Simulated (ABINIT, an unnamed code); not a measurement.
Ge2Sb2Te5 (P-3m1), treated twice.

```xyz
9
Lattice="4.2941 0.0000 0.0000 -2.1470 3.7188 0.0000 0.0000 0.0000 17.1013" Properties=species:S:1:pos:R:3 pbc="T T T"
Ge    0.0000    2.4792   15.3417
Ge    2.1470    1.2396    1.7596
Sb    0.0000    0.0000   11.6278
Sb    0.0000    0.0000    5.4736
Te    0.0000    0.0000    0.0000
Te    2.1470    1.2396   13.6547
Te    0.0000    2.4792    3.4466
Te    0.0000    2.4792    9.9206
Te    2.1470    1.2396    7.1807
```

The cell and positions are those that the Materials Project relaxed with its own functionals (PBE, PBE+U or r2SCAN), kept fixed. Spin-orbit coupling is left out unless a run names it.

The first (ABINIT, G0W0 on PBE, norm-conserving files, 3×3×1 mesh, 186 bands, screening to 114.3 eV, Godby-Needs plasmon pole) moved the gap on the mesh from 0.28 eV to 0.26 eV.

Question: What gap does the second give (unnamed code, G0W0 on PBE, norm-conserving files, 3×3×1 mesh, 186 bands, screening to 114.29 eV, contour deformation)?

0.25 eV, that is −0.01 eV from the first. These two treatments agree here; that need not hold for other pole counts or grids.

In the G0W0 run levels were corrected at 1 k point alone, so a gap called «on the mesh» is the least over those, and an edge elsewhere would be missed.

The 3×3×1 mesh is coarse for this cell (its supercell is 13 Å along the shortest edge). The RPA ε∞ on it, from the PBE start, is 77.21 and 597.79; such meshes misread the long-range screening, most where the gap is narrow.

Measured cost of this study's runs, whether or not they are used above (PBE, Ge2Sb2Te5, 9 atoms, k-mesh 3×3×1), on shared hosts:

| program | run | cutoff | bands | empty bands | screening cutoff | frequencies | hardware | wall time |
| --- | --- | --- | --- | --- | --- | --- | --- | --- |
| unnamed code | G0W0 | 1523.8 eV | – | 81 | 114.3 eV | contour deformation | 4 threads of Arm Neoverse V2 | 66 s |

Each time is that of one step. Some steps read the files of earlier runs, which need not all be listed here.

[Paths, hosts, dates, memory and timing lines, banners, echoed tables and standing remarks are left out of the program output.]

[Logs are printed without paths, hosts, clocks, repeated set-up lines and the standing remarks that a program may print on its own settings, such as how far it seeks lower states.]

[Runs of the session that timed out or met a known fault of the program may be left out.]

[Hosts, paths, dates, database ids (printed as entryN), source tags and the programs' standing remarks are cut or masked in the printed files.]

[G0W0 gaps are taken among the corrected bands and points alone; a level outside them can change the order at an edge.]

[Where the unnamed code stands beside ABINIT at settings called matched, ABINIT's density can come from a denser mesh and the files from another edition; pairs whose starting gaps differed by over 0.03 eV were left out, so agreement reads better than it is.]
